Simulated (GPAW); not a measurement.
S K ELNES/XANES of S on a P site in ZrCu2P2 from DFT. The cell holds 15 atoms: 3 Zr, 6 Cu, 1 S and 5 P. Cell: a = 6.577 Å, b = 6.577 Å, c = 7.230 Å, α = 117.1°, β = 62.9°, γ = 120.0°. It derives from ZrCu2P2. S on a P site, neutral, in a 15-site supercell of ZrCu2P2, atoms relaxed. The calculation used X-ray absorption from dipole matrix elements to empty bands, plane-wave PAW PBE (and 2 further levels or steps) in GPAW 26.7.0, with absorber element S, edge K, core hole XCH, cutoff 400 eV, 3×3×3 k-mesh, smearing width 0.1 eV, collinear spin, charge keyword -1 e, hole distance 6.577 Å, k mesh spectrum 4×4×4, empty bands 124, core width tabulated 0.59 eV, starting moments on S, summing to 0.5 μB in one of its runs. The absorber and edge are S K, atom 10 of the ground-state input (counted from 1) and the surroundings are 3 Cu at 2.37 Å, 1 Cu at 2.50 Å and 3 Zr at 2.73 Å (7-fold; the defect atom itself). The highest intensity below 16 eV is 4.6 eV above the zero, height 1.91 and the photon energy of the zero (spin-polarised hole, raw) is 2467.1 eV (uncertain by a few eV). It took 7 runs, 16 min in all on 4 MPI ranks of AMD EPYC 9R14 (Zen 4), shared host (the runs of this entry). The S K edge of atom 10, with 3 Cu at 2.37 Å, 1 Cu at 2.50 Å and 3 Zr at 2.73 Å (7-fold; the defect atom itself), has its highest intensity of the first 16 eV at 4.6 eV above the zero, near 2472 eV in photon energy (uncertain by a few eV), 1.9 times the mean level of the first 20 eV (Gaussian full width 0.9 eV up to 4 eV, rising linearly to 3.5 eV at 25 eV). The Cu K spectra of the 2 sites differ in shape by up to 3 % r.m.s. after the best shift, and their zeros spread over 0.02 eV. The mesh is coarse (0.29 Å⁻¹ between points), so small maxima may be mesh ripples.

[Hosts, paths, dates, database ids (printed as entryN), source tags and the programs' standing remarks are cut or masked in the printed files.]

[Lists of maxima count a maximum above −3 eV only where it reaches 4 % of the highest in the window and stands out from its surroundings by 2 % of it (1.5 % where it reaches 55 %); shoulders and weaker maxima are passed over, and of the rest the first, up to two pre-edge ones and the few strongest are named.]
